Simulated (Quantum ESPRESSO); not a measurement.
# ZrS2 (P-3m1): phonons by level of theory, part 7 of 9

How much do the vibrations of ZrS2 (P-3m1) move from one level of theory to another?

Quantum ESPRESSO 7.5; DFT LDA, scalar-relativistic, plane waves, PseudoDojo norm-conserving pseudopotentials.

So far. Step 25 (Zone-centre response, PBE+D3(BJ), GBRV ultrasoft): The acoustic modes at Γ come out as far as 11.7 cm⁻¹ from zero, where they should vanish, a sizeable error of basis and grid; the Born charges miss their sum rule by 0.059 e, too much: mesh or cutoff is short for the field response. Step 26 (Zone-centre analysis, PBE+D3(BJ), GBRV ultrasoft): With PBE+D3(BJ) and GBRV ultrasoft the highest optical mode lies at 324 cm⁻¹, -0.8 % from the first level, in a cell 3.3 % larger.

## Step 29: Relaxing the cell and atoms, Wu-Cohen GGA, GBRV ultrasoft

The potential files stay those of the level before; they were made for another functional, which input_dft overrides.

This step: DFT Wu-Cohen GGA, scalar-relativistic, plane waves, GBRV ultrasoft pseudopotentials (Quantum ESPRESSO 7.5).

Contents of relax.in:

```
&control
   calculation = 'vc-relax'
   prefix = 'x'
   outdir = './tmp'
   pseudo_dir = './pseudo'
   tprnfor = .true.
   tstress = .true.
   forc_conv_thr = 2.0d-05
   etot_conv_thr = 1.0d-07
   nstep = 40
/
&system
   ibrav = 0
   nat = 3
   ntyp = 2
   ecutwfc = 48
   ecutrho = 288.0
   input_dft = 'wc'
   occupations = 'fixed'
   nbnd = 14
/
&electrons
   conv_thr = 1.0d-11
   mixing_beta = 0.7
   electron_maxstep = 100
/
&ions
/
&cell
   press_conv_thr = 0.2
/
ATOMIC_SPECIES
 Zr     91.2240  Zr.upf
 S      32.0600  S.upf
CELL_PARAMETERS angstrom
     3.596063989    0.000000000    0.000000000
    -1.798031992    3.114282769    0.000000000
     0.000000000    0.000000000    5.652541887
ATOMIC_POSITIONS crystal
 Zr     0.000000000   0.000000000   0.000000000
 S      0.666666667   0.333333333   0.743139567
 S      0.333333333   0.666666667   0.256860433
K_POINTS automatic
 12 12 6 0 0 0
```

Started as:

```
$ OMP_NUM_THREADS=1 mpirun -n 8 pw.x -nk 8 -in relax.in > relax.out
```

Output:

```text
[banners, grids, parts of the stress and lines that vanish by symmetry left out]
[banner, memory and clock lines left out]
Program PWSCF v.7.5

[...]
Exchange-correlation= WC
                           (   1   4  11   4   0   0   0)
[...]
kinetic-energy cutoff     =      48.0000  Ry
     charge density cutoff     =     288.0000  Ry
     scf convergence threshold =      1.0E-11
[...]
energy convergence thresh.=      1.0E-07
     force convergence thresh. =      2.0E-05
     press convergence thresh. =      2.0E-01
     Exchange-correlation= WC
                           (   1   4  11   4   0   0   0)
[...]
12 Sym. Ops., with inversion, found
[...]
number of k points=   100
[...]
End of self-consistent calculation
[...]
highest occupied, lowest unoccupied level (ev):     8.2541    8.7660
!    total energy              =    -147.51024462 Ry
[...]
charge density cutoff     =     288.0000  Ry
     scf convergence threshold =      1.0E-13
[...]
press convergence thresh. =      2.0E-01
     Exchange-correlation= WC
                           (   1   4  11   4   0   0   0)
[...]
12 Sym. Ops., with inversion, found
[...]
number of k points=   100
[...]
End of self-consistent calculation
[...]
highest occupied, lowest unoccupied level (ev):     7.2779    8.0317
!    total energy              =    -147.51163949 Ry
[...]
convergence has been achieved in  17 iterations
[...]
atom    1 type  1   force =     0.00000000    0.00000000    0.00000000
     atom    2 type  2   force =     0.00000000   -0.00000000    0.00000169
     atom    3 type  2   force =     0.00000000    0.00000000   -0.00000169
     Total force =     0.000002     Total SCF correction =     0.000001
[...]
total   stress  (Ry/bohr**3)                   (kbar)     P=        0.01
[...]
XML data file, charge density, pseudopotentials, collected wavefunctions
```

Run time: 2.6 min. Hardware: 8 MPI ranks of Arm Neoverse V1, shared host; 21 min of CPU time.

The steps of the relaxation:

| step | energy less that of the first step (eV) | largest force (eV/Å) | pressure (GPa) | volume (Å³) |
| --- | --- | --- | --- | --- |
| 1 | 0.0000 | 0.1809 | 2.63 | 63.30 |
| 2 | -0.0101 | 0.0261 | 0.95 | 64.16 |
| 3 | -0.0119 | 0.1097 | 0.18 | 64.66 |
| 4 | -0.0127 | 0.1216 | -0.04 | 64.91 |
| 5 | -0.0135 | 0.1165 | -0.15 | 65.12 |
| 6 | -0.0145 | 0.0992 | -0.20 | 65.36 |
| 7 | -0.0158 | 0.0677 | -0.21 | 65.69 |
| 8 | -0.0170 | 0.0180 | -0.15 | 66.14 |
| 9 | -0.0176 | 0.0226 | -0.05 | 66.53 |
| 10 | -0.0180 | 0.0377 | 0.02 | 66.75 |
| 11 | -0.0186 | 0.0378 | 0.08 | 67.00 |
| 12 | -0.0188 | 0.0175 | 0.07 | 67.10 |
| 13 | -0.0189 | 0.0045 | 0.02 | 67.08 |
| 14 | -0.0189 | 0.0003 | 0.00 | 67.06 |
| 15 | -0.0189 | 0.0000 | 0.00 | 67.06 |
| 16 | -0.0190 | 0.0000 | 0.00 | 67.06 |

| conventional cell, symmetrised | before | after | change |
| --- | --- | --- | --- |
| a (Å) | 3.596 | 3.632 | +1.0 % |
| b (Å) | 3.596 | 3.632 | +1.0 % |
| c (Å) | 5.653 | 5.870 | +3.9 % |
| volume (Å³/atom) | 21.10 | 22.35 | +5.9 % |

The atoms that moved most (Å, as changes of fractional coordinates times the final cell):

| atom | dx | dy | dz | length |
| --- | --- | --- | --- | --- |
| S2 | 0.000 | 0.000 | 0.053 | 0.053 |
| S3 | 0.000 | 0.000 | -0.053 | 0.053 |

Final coordinates:

```
Zr S
1.0
     3.63175    0.00000    0.00000
    -1.81587    3.14518    0.00000
     0.00000    0.00000    5.87048
Zr S
1 2
Direct
  0.00000 0.00000 0.00000
  0.66667 0.33333 0.75220
  0.33333 0.66667 0.24780
```

Read from the output:

```
volume per atom   : 22.35 Å³
pressure          : 0.001 GPa
gap on the k-mesh : 0.7538 eV
```

The volume changes by +5.9 % from the cell with which this run began.

## Step 30: Ground state, Wu-Cohen GGA, GBRV ultrasoft

Contents of scf.in:

```
&control
   calculation = 'scf'
   prefix = 'x'
   outdir = './tmp'
   pseudo_dir = './pseudo'
   tprnfor = .true.
   tstress = .true.
/
&system
   ibrav = 0
   nat = 3
   ntyp = 2
   ecutwfc = 40.0
   ecutrho = 240.0
   input_dft = 'wc'
   occupations = 'fixed'
   nbnd = 14
/
&electrons
   conv_thr = 1.0d-12
   mixing_beta = 0.7
   electron_maxstep = 100
/
ATOMIC_SPECIES
 Zr     91.2240  Zr.upf
 S      32.0600  S.upf
CELL_PARAMETERS angstrom
     3.631745282    0.000000000    0.000000000
    -1.815872640    3.145183676    0.000000000
     0.000000000    0.000000000    5.870481149
ATOMIC_POSITIONS crystal
 Zr     0.000000000   0.000000000   0.000000000
 S      0.666666667   0.333333333   0.752204778
 S      0.333333333   0.666666667   0.247795222
K_POINTS automatic
 9 9 4 0 0 0
```

Started as:

```
$ OMP_NUM_THREADS=1 mpirun -n 8 pw.x -nk 8 -in scf.in > scf.out
```

Output:

```text
[banners, grids, parts of the stress and lines that vanish by symmetry left out]
[banner, memory and clock lines left out]
Program PWSCF v.7.5

[...]
Exchange-correlation= WC
                           (   1   4  11   4   0   0   0)
[...]
kinetic-energy cutoff     =      40.0000  Ry
     charge density cutoff     =     240.0000  Ry
     scf convergence threshold =      1.0E-12
[...]
Exchange-correlation= WC
                           (   1   4  11   4   0   0   0)
[...]
12 Sym. Ops., with inversion, found
[...]
number of k points=    43
[...]
End of self-consistent calculation
[...]
highest occupied, lowest unoccupied level (ev):     7.2712    8.0690
!    total energy              =    -147.51151132 Ry
[...]
convergence has been achieved in  16 iterations
[...]
atom    1 type  1   force =     0.00000000    0.00000000    0.00000000
     atom    2 type  2   force =     0.00000000    0.00000000    0.00006065
     atom    3 type  2   force =    -0.00000000   -0.00000000   -0.00006065
     Total force =     0.000086     Total SCF correction =     0.000003
[...]
total   stress  (Ry/bohr**3)                   (kbar)     P=        0.05
[...]
XML data file, charge density, pseudopotentials, collected wavefunctions
```

Elapsed: 7.7 s, on 8 MPI ranks; 60 s of CPU time.

Read from the output:

* pressure: 0.004667 GPa
* gap on the k-mesh: 0.7978 eV

## Step 31: Linear response at Γ, Wu-Cohen GGA, GBRV ultrasoft

It starts from a fresh copy of the ground state of step 30.

Contents of ph.in:

```
phonons
&inputph
   prefix = 'x'
   outdir = './tmp'
   fildyn = 'g.dyn'
   tr2_ph = 1.0d-18
   epsil = .true.
/
0.000000000000 0.000000000000 0.000000000000
```

Started as:

```
$ OMP_NUM_THREADS=1 mpirun -n 8 ph.x -nk 8 -in ph.in > ph.out
```

Output:

```text
[banners, grids, parts of the stress and lines that vanish by symmetry left out]
[banner, memory and clock lines left out]
Program PHONON v.7.5

[...]
Exchange-correlation= WC
                           (   1   4  11   4   0   0   0)
[...]
kinetic-energy cut-off    =      40.0000  Ry
     charge density cut-off    =     240.0000  Ry
     convergence threshold     =      1.0E-18
[...]
Exchange-correlation= WC
                           (   1   4  11   4   0   0   0)
[...]
q = (   0.0000000   0.0000000   0.0000000 )
     13 Sym.Ops. (with q -> -q+G )
     G cutoff =  286.3387  (  28327 G-vectors)     FFT grid: ( 36, 36, 60)
     G cutoff =  190.8924  (  15459 G-vectors)  smooth grid: ( 27, 27, 45)
     number of k points=    43
[...]
Mode symmetry, D_3d (-3m)  point group:
[...]
Dielectric constant
[...]
End of electric fields calculation
          Dielectric constant in cartesian axis
[...]
atom    2  S     Mean Z*:       -2.72139
[...]
atom    3  S     Mean Z*:       -2.72139
[...]
q = (    0.000000000   0.000000000   0.000000000 )
[...]
freq (    1) =      -0.167950 [THz] =      -5.602223 [cm-1]
     freq (    2) =       0.167287 [THz] =       5.580100 [cm-1]
     freq (    3) =       0.167287 [THz] =       5.580100 [cm-1]
     freq (    4) =       4.711221 [THz] =     157.149404 [cm-1]
     freq (    5) =       4.711221 [THz] =     157.149404 [cm-1]
     freq (    6) =       7.486589 [THz] =     249.725715 [cm-1]
     freq (    7) =       7.486589 [THz] =     249.725716 [cm-1]
     freq (    8) =       9.350715 [THz] =     311.906278 [cm-1]
     freq (    9) =       9.663045 [THz] =     322.324500 [cm-1]
[...]
Mode symmetry, D_3d (-3m)  point group:
     freq (   1-   1) =         -5.6  [cm-1]   --> A_2u L_2'       I
     freq (   2-   3) =          5.6  [cm-1]   --> E_u  L_3'       I
     freq (   4-   5) =        157.1  [cm-1]   --> E_u  L_3'       I
     freq (   6-   7) =        249.7  [cm-1]   --> E_g  L_3        R
     freq (   8-   8) =        311.9  [cm-1]   --> A_1g L_1        R
     freq (   9-   9) =        322.3  [cm-1]   --> A_2u L_2'       I
```

It took 3.1 min on 8 MPI ranks; 25 min of CPU time.

Numbers from this step:

* miss of the charge sum rule: 0.06979 e
* largest acoustic frequency at the zone centre before the sum rule: -5.6 cm⁻¹
* highest optical zone-centre mode (no LO-TO term): 322.3 cm⁻¹
* lowest optical zone-centre mode: 157.2 cm⁻¹
* mean high-frequency dielectric constant: 10.43
* largest Born charge in size (third of the trace): 5.426 e

Born charge (rows field, columns displacement), before the sum rule (e), principal values of the symmetric part by kind of site:

| atom | atoms with these values | low | middle | high | mean |
| --- | --- | --- | --- | --- | --- |
| Zr1 | 1 | 1.98 | 7.15 | 7.15 | 5.43 |
| S2 | 2 | -3.61 | -3.61 | -0.99 | -2.74 |

In full for S2:

```
-3.61  0.00  0.00
 0.00 -3.61  0.00
 0.00  0.00 -0.99
```

The acoustic modes at Γ come out as far as 5.6 cm⁻¹ from zero, where they should vanish, a small numerical error; the Born charges miss their sum rule by 0.070 e, too much: mesh or cutoff is short for the field response.

## Step 32: Modes with the sum rule, Wu-Cohen GGA, GBRV ultrasoft

Contents of dynmat.in:

```
&input
   fildyn = 'g.dyn'
   asr = 'crystal'
   fileig = 'dynmat.eig'
   lperm = .true.
/
```

Started as:

```
$ dynmat.x -in dynmat.in > dynmat.out
```

Output:

```text
[banners, grids, parts of the stress and lines that vanish by symmetry left out]
[banner, memory and clock lines left out]
Program DYNMAT v.7.5

     Reading Dynamical Matrix from file g.dyn
     ...Force constants read
     ...epsilon and Z* read
     Acoustic Sum Rule: || Z*(ASR) - Z*(orig)|| =    5.714159E-02
     Acoustic Sum Rule: ||dyn(ASR) - dyn(orig)||=    2.953960E-04
     A direction for q was not specified:TO-LO splitting will be absent

     Polarizability (A^3 units)
     multiply by 0.241406 for Clausius-Mossotti correction
        62.022398   -0.000000    0.000000
        -0.000000   62.022398    0.000000
[...]
IR activities are in (D/A)^2/amu units

# mode   [cm-1]    [THz]      IR
    1     -0.00   -0.0000    0.0000
    2      0.00    0.0000    0.0000
[...]
8    311.91    9.3507    0.0000
    9    322.37    9.6645    2.3977

Electronic dielectric permittivity tensor (relative, adimensional)
[...]
... with zone-center polar mode contributions
[...]
-0.000000   53.296297   -0.000000
         0.000000   -0.000000    6.769113

[end of the log left out, with the tail of the file of modes that dynmat.x writes under the same name]
```

Wall time 0.46 s (1 thread).

Numbers from this step:

```yaml
highest_optical_zone_centre_mode_no_lo_to_term: 322.4 cm⁻¹
lowest_optical_zone_centre_mode: 157.1 cm⁻¹
mean_static_dielectric_constant: 37.79
```

Unit eigenvectors of the mass-weighted matrix after the sum rule; no LO-TO term. The modes at Γ (shares of kinetic energy by element, %):

| mode | frequency (cm⁻¹) | symmetry | Zr % | S % |
| --- | --- | --- | --- | --- |
| 1 | 0.0 | acoustic | 59 | 41 |
| 2 | 0.0 | acoustic | 59 | 41 |
| 3 | 0.0 | acoustic | 59 | 41 |
| 4 | 157.1 | Eu | 41 | 59 |
| 5 | 157.1 | Eu | 41 | 59 |
| 6 | 249.7 | Eg | 0 | 100 |
| 7 | 249.7 | Eg | 0 | 100 |
| 8 | 311.9 | A1g | 0 | 100 |
| 9 | 322.4 | A2u | 41 | 59 |

With Wu-Cohen GGA and GBRV ultrasoft the highest optical mode lies at 322 cm⁻¹, -1.1 % from the first level, in a cell 5.9 % larger.

## Step 33: A frozen mode, Wu-Cohen GGA, GBRV ultrasoft

The atoms are moved along one mode, by 0.015 Å at most in any Cartesian component, and the restoring forces give its frequency without the response code: a check of the response kernel of this functional.

Contents of frozen.in:

```
&control
   calculation = 'scf'
   prefix = 'x'
   outdir = './tmp'
   pseudo_dir = './pseudo'
   tprnfor = .true.
/
&system
   ibrav = 0
   nat = 3
   ntyp = 2
   ecutwfc = 40.0
   ecutrho = 240.0
   input_dft = 'wc'
   occupations = 'fixed'
   nbnd = 14
/
&electrons
   conv_thr = 1.0d-11
   mixing_beta = 0.7
   electron_maxstep = 100
/
ATOMIC_SPECIES
 Zr     91.2240  Zr.upf
 S      32.0600  S.upf
CELL_PARAMETERS angstrom
     3.631745282    0.000000000    0.000000000
    -1.815872640    3.145183676    0.000000000
     0.000000000    0.000000000    5.870481149
ATOMIC_POSITIONS crystal
 Zr     0.000000000   0.000000000   0.001795969
 S      0.666666667   0.333333333   0.749649621
 S      0.333333333   0.666666667   0.245240065
K_POINTS automatic
 9 9 4 0 0 0
```

Started as:

```
$ OMP_NUM_THREADS=1 mpirun -n 8 pw.x -nk 8 -in frozen.in > frozen.out
```

Output:

```text
[banners, grids, parts of the stress and lines that vanish by symmetry left out]
[banner, memory and clock lines left out]
Program PWSCF v.7.5

[...]
Exchange-correlation= WC
                           (   1   4  11   4   0   0   0)
[...]
kinetic-energy cutoff     =      40.0000  Ry
     charge density cutoff     =     240.0000  Ry
     scf convergence threshold =      1.0E-11
[...]
Exchange-correlation= WC
                           (   1   4  11   4   0   0   0)
[...]
6 Sym. Ops. (no inversion) found
[...]
number of k points=    43
[...]
End of self-consistent calculation
[...]
highest occupied, lowest unoccupied level (ev):     7.2694    8.0718
!    total energy              =    -147.51116636 Ry
[...]
convergence has been achieved in  16 iterations
[...]
atom    1 type  1   force =     0.00000000    0.00000000   -0.01429647
     atom    2 type  2   force =     0.00000000    0.00000000    0.00714185
     atom    3 type  2   force =     0.00000000   -0.00000000    0.00715462
     Total force =     0.017510     Total SCF correction =     0.000002

     XML data file, charge density, pseudopotentials, collected wavefunctions
```

It took 7.2 s on 8 MPI ranks; 57 s of CPU time.

Read from the output:

| Quantity | Value |
| --- | --- |
| gap on the k-mesh | 0.8024 eV |
| frequency from the forces | 322.4 cm⁻¹ |
| frequency from linear response | 322.4 cm⁻¹ |

The forces give 322.4 cm⁻¹ against 322.4 cm⁻¹ from linear response after the sum rule.

## Step 34: Check by a frozen phonon, Wu-Cohen GGA, GBRV ultrasoft

The atoms are moved along one mode, by 0.015 Å at most in any Cartesian component, and the restoring forces give its frequency without the response code: a check of the response kernel of this functional.

frozen.in, as its differences from that of step 33:

```diff
@@ -30,5 +30,5 @@
 ATOMIC_POSITIONS crystal
- Zr     0.000000000   0.000000000   0.001795969
- S      0.666666667   0.333333333   0.749649621
- S      0.333333333   0.666666667   0.245240065
+ Zr     0.002026780   0.003351774   0.000000000
+ S      0.663783061   0.328564137   0.752204778
+ S      0.330449728   0.661897470   0.247795222
 K_POINTS automatic
```

Output:

```text
[banners, grids, parts of the stress and lines that vanish by symmetry left out]
[banner, memory and clock lines left out]
Program PWSCF v.7.5

[...]
Exchange-correlation= WC
                           (   1   4  11   4   0   0   0)
[...]
kinetic-energy cutoff     =      40.0000  Ry
     charge density cutoff     =     240.0000  Ry
     scf convergence threshold =      1.0E-11
[...]
Exchange-correlation= WC
                           (   1   4  11   4   0   0   0)
[...]
number of k points=   163
[...]
End of self-consistent calculation
[...]
highest occupied, lowest unoccupied level (ev):     7.2698    8.0722
!    total energy              =    -147.51142781 Ry
[...]
convergence has been achieved in  16 iterations
[...]
atom    1 type  1   force =    -0.00041351   -0.00342191   -0.00001033
     atom    2 type  2   force =     0.00023811    0.00158306   -0.00010318
     atom    3 type  2   force =     0.00017539    0.00183884    0.00011351
     Total force =     0.004228     Total SCF correction =     0.000004

     XML data file, charge density, pseudopotentials, collected wavefunctions
```

Run time: 19 s. Hardware: 8 MPI ranks; 2.6 min of CPU time.

This step gave:

```yaml
frequency_from_the_forces: 157.7 cm⁻¹
frequency_from_linear_response: 157.1 cm⁻¹
```

The forces give 157.7 cm⁻¹ against 157.1 cm⁻¹ from linear response after the sum rule.

## Step 35: Relaxation, vdW-DF-cx, GBRV ultrasoft

The potential files stay those of the level before; they were made for another functional, which input_dft overrides.

This step: DFT vdW-DF-cx, scalar-relativistic, plane waves, GBRV ultrasoft pseudopotentials (Quantum ESPRESSO 7.5).

relax.in, as its differences from that of step 29:

```diff
@@ -17,3 +17,3 @@
    ecutrho = 288.0
-   input_dft = 'wc'
+   input_dft = 'vdw-df-cx'
    occupations = 'fixed'
```

Started as:

```
$ OMP_NUM_THREADS=1 mpirun -n 8 pw.x -nk 8 -in relax.in > relax.out
```

Output:

```text
[banners, grids, parts of the stress and lines that vanish by symmetry left out]
[banner, memory and clock lines left out]
Program PWSCF v.7.5

[...]
Exchange-correlation= VDW-DF-CX
                           (   1   4  27   0   1   0   0)
[...]
kinetic-energy cutoff     =      48.0000  Ry
     charge density cutoff     =     288.0000  Ry
     scf convergence threshold =      1.0E-11
[...]
energy convergence thresh.=      1.0E-07
     force convergence thresh. =      2.0E-05
     press convergence thresh. =      2.0E-01
     Exchange-correlation= VDW-DF-CX
                           (   1   4  27   0   1   0   0)
[...]
12 Sym. Ops., with inversion, found
[...]
number of k points=   100
[...]
End of self-consistent calculation
[...]
highest occupied, lowest unoccupied level (ev):     8.2633    8.8170
[...]
charge density cutoff     =     288.0000  Ry
     scf convergence threshold =      4.1E-13
[...]
press convergence thresh. =      2.0E-01
     Exchange-correlation= VDW-DF-CX
                           (   1   4  27   0   1   0   0)
[...]
12 Sym. Ops., with inversion, found
[...]
number of k points=   100
[...]
End of self-consistent calculation
[...]
highest occupied, lowest unoccupied level (ev):     7.5474    8.2514
!    total energy              =    -147.62565988 Ry
[...]
convergence has been achieved in  21 iterations
[...]
atom    1 type  1   force =    -0.00000000   -0.00000000    0.00000000
     atom    2 type  2   force =    -0.00000000    0.00000000   -0.00000301
     atom    3 type  2   force =    -0.00000000    0.00000000    0.00000301
     Total force =     0.000004     Total SCF correction =     0.000001
[...]
total   stress  (Ry/bohr**3)                   (kbar)     P=        0.02
[...]
XML data file, charge density, pseudopotentials, collected wavefunctions
```

Elapsed: 3.4 min, on 8 MPI ranks.

Relaxation path:

| step | energy less that of the first step (eV) | largest force (eV/Å) | pressure (GPa) | volume (Å³) |
| --- | --- | --- | --- | --- |
| 1 | 0.0000 | 0.2671 | 3.07 | 63.30 |
| 2 | -0.0142 | 0.0104 | 1.03 | 64.30 |
| 3 | -0.0161 | 0.0862 | 0.19 | 64.81 |
| 4 | -0.0166 | 0.0939 | 0.03 | 64.99 |
| 5 | -0.0170 | 0.0893 | -0.04 | 65.12 |
| 6 | -0.0176 | 0.0763 | -0.08 | 65.28 |
| 7 | -0.0182 | 0.0535 | -0.10 | 65.49 |
| 8 | -0.0189 | 0.0177 | -0.08 | 65.79 |
| 9 | -0.0192 | 0.0113 | -0.04 | 66.03 |
| 10 | -0.0193 | 0.0195 | -0.01 | 66.13 |
| 11 | -0.0195 | 0.0195 | 0.02 | 66.22 |
| 12 | -0.0196 | 0.0084 | 0.02 | 66.22 |
| 13 | -0.0196 | 0.0021 | 0.01 | 66.20 |
| 14 | -0.0196 | 0.0001 | 0.00 | 66.19 |
| 15 | -0.0197 | 0.0001 | 0.00 | 66.19 |

| conventional cell, symmetrised | before | after | change |
| --- | --- | --- | --- |
| a (Å) | 3.596 | 3.633 | +1.0 % |
| b (Å) | 3.596 | 3.633 | +1.0 % |
| c (Å) | 5.653 | 5.791 | +2.5 % |
| volume (Å³/atom) | 21.10 | 22.06 | +4.6 % |

The atoms that moved most (Å, as changes of fractional coordinates times the final cell):

| atom | dx | dy | dz | length |
| --- | --- | --- | --- | --- |
| S2 | 0.000 | 0.000 | 0.026 | 0.026 |
| S3 | 0.000 | 0.000 | -0.026 | 0.026 |

The relaxed structure:

```
CELL_PARAMETERS angstrom
3.63274 0.00000 0.00000
-1.81637 3.14604 0.00000
0.00000 0.00000 5.79142
ATOMIC_POSITIONS crystal
Zr 0.00000 0.00000 0.00000
S 0.66667 0.33333 0.74765
S 0.33333 0.66667 0.25235
```

Read from the output:

```
volume per atom   : 22.06 Å³
pressure          : 0.001667 GPa
gap on the k-mesh : 0.7040 eV
```

The volume changes by +4.6 % from the cell with which this run began.

(Continued in part 8 of 9.)

[Host names and launcher messages were left out of these logs when they were recorded.]

[Logs are printed without paths, hosts, clocks, repeated set-up lines and the standing remarks that a program may print on its own settings, such as how far it seeks lower states.]

[Hosts, paths, dates, database ids (printed as entryN), source tags and the programs' standing remarks are cut or masked in the printed files.]
